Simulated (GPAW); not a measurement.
Two runs on CuBiSeO (P4/nmm).

```xyz
8
Lattice="3.9497 0.0000 0.0000 0.0000 3.9497 0.0000 0.0000 0.0000 9.0675" Properties=species:S:1:pos:R:3 pbc="T T T"
Cu    0.0000    0.0000    4.5338
Cu    1.9749    1.9749    4.5338
Bi    0.0000    1.9749    7.7997
Bi    1.9749    0.0000    1.2678
Se    1.9749    0.0000    6.1008
Se    0.0000    1.9749    2.9667
O     1.9749    1.9749    0.0000
O     0.0000    0.0000    0.0000
```

The cell and positions are those that the Materials Project relaxed with its own functionals (PBE, PBE+U or r2SCAN), kept fixed. Spin-orbit coupling is left out unless a run names it.

The first (GPAW, G0W0 on LDA, PAW, 4×4×2 mesh, 422 bands, screening to 120 eV, Godby-Needs plasmon pole) moved the gap on the mesh from 0.13 eV to 0.71 eV.

Q: What gap does the second give (GPAW, one-shot HSE06 on LDA, PAW, 4×4×2 mesh, static)?

1.55 eV, that is +0.83 eV from the first. A hybrid holds a fixed share of exchange, and no screening is computed.

The 4×4×2 mesh is coarse for this cell, which bears on the long-range parts of exchange and screening.

Measured cost of this study's runs, whether or not they are used above (GPAW, CuBiSeO, 8 atoms, cutoff 600 eV), all on 4 MPI ranks of Intel Xeon Platinum 8488C (Sapphire Rapids), shared host:

| run | level | k-mesh | bands | screening cutoff | frequencies | wall time |
| --- | --- | --- | --- | --- | --- | --- |
| SCF | LDA | 6×6×4 | – | – | – | 33 s |
| states at fixed density | LDA | 4×4×2 | 918 | – | – | 3.4 min |
| G0W0 | LDA | 4×4×2 | 422 | 120 eV | plasmon pole | 10 min |
| hybrid levels | HSE06 on LDA | 4×4×2 | – | – | – | 8.3 s |

Each time is that of one step. Some steps read the files of earlier runs, which need not all be listed here.

[Paths, hosts, dates, memory and timing lines, banners, echoed tables and standing remarks are left out of the program output.]

[Logs are printed without paths, hosts, clocks, repeated set-up lines and the standing remarks that a program may print on its own settings, such as how far it seeks lower states.]

[Runs of the session that timed out or met a known fault of the program may be left out.]

[Hosts, paths, dates, database ids (printed as entryN), source tags and the programs' standing remarks are cut or masked in the printed files.]
